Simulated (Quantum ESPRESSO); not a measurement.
Records of electronic-structure calculations.

### Monolayer T-CdBr2, strain +3 %: surface electronic structure

The cell holds 3 atoms: 2 Br and 1 Cd. Cell: a = 4.069 Å, b = 4.068 Å, c = 18.112 Å, α = 90.0°, β = 90.0°, γ = 120.0°. It derives from CdBr2. How the cell was made: sheets cut from a layered crystal; 1 sheet; biaxial strain (%): 3.; then relaxed. Regions: L1, 1 atom (1 Br); L2, 1 atom (1 Cd); L3, 1 atom (1 Br). Vacuum lies along c.

```
CELL_PARAMETERS angstrom
4.06850 0.00000 0.00000
-2.03425 3.52342 0.00000
0.00000 0.00000 18.11167
ATOMIC_POSITIONS crystal
Br 0.33333 0.66667 0.58300
Cd 0.66667 0.33333 0.50000
Br 0.00000 0.00000 0.41700
```

```yaml
method: DFT, PBEsol, plane waves, ultrasoft GBRV pseudopotentials, scalar-relativistic
program: Quantum ESPRESSO 7.5
settings_of_one_run: cutoff 544.2 eV, 6×6×1 k-mesh, fd occupations, smearing width 0.02 eV, gbrv-pbesol-1.5, 21 bands, spectral half width 0.2 eV, supercell matrix ([1, 0, 0], [0, 1, 0], [0, 0, 1]), primitive lattice ([4.0685, 0.0, 0.0], [-2.03425, 3.523423, 0.0], [0.0, 0.0, 18.111669]) Å, weights of the smooth orbitals' plane-wave coefficients, renormalised
notes: Spin–orbit coupling is left out, which matters for the heavy atoms here. The affinity uses the Kohn–Sham gap, which is too small, so the true affinity is lower and the true ionisation potential usually higher.
ionisation_potential: 7.32 eV
electron_affinity_kohn_sham: 4.07 eV
```

The valence top of monolayer T-CdBr2, strain +3 % lies 7.32 eV below the vacuum and the lowest empty level 4.07 eV. The gap on the path is nearly direct (the least direct gap, at Γ, is within 0.03 eV).

Wall times in the study that this comes from, which may hold more runs than are used here (CdBr2, 3 atoms, cutoff 544.2 eV), on shared hosts:

| program | run | level | k-mesh | hardware | wall time |
| --- | --- | --- | --- | --- | --- |
| Quantum ESPRESSO's pw.x | relaxation of atoms | PBEsol+D3(BJ) | 6×6×1 | 4 MPI ranks of Arm Neoverse V1 | 1.8 min |
| Quantum ESPRESSO's pw.x | SCF | PBEsol | 6×6×1 | 4 MPI ranks of Arm Neoverse V1 | 25 s |
| Quantum ESPRESSO's pp.x and average.x | post-processing | PBEsol | 6×6×1 | 1 thread of Arm Neoverse V1 | 2.2 s |
| Quantum ESPRESSO's pw.x | bands at fixed density | PBEsol | – | 4 MPI ranks of Arm Neoverse V1 | 82 s |

Each time is that of one step. Some steps read the files of earlier runs, which need not all be listed here.

[Logs are printed without paths, hosts, clocks, repeated set-up lines and the standing remarks that a program may print on its own settings, such as how far it seeks lower states.]

[Hosts, paths, dates, database ids (printed as entryN), source tags and the programs' standing remarks are cut or masked in the printed files.]

[Maps of the electrostatic potential energy from the unnamed code leave out the sawtooth potential of an applied field or a dipole correction, so their vacuum need not be flat; work functions include it.]
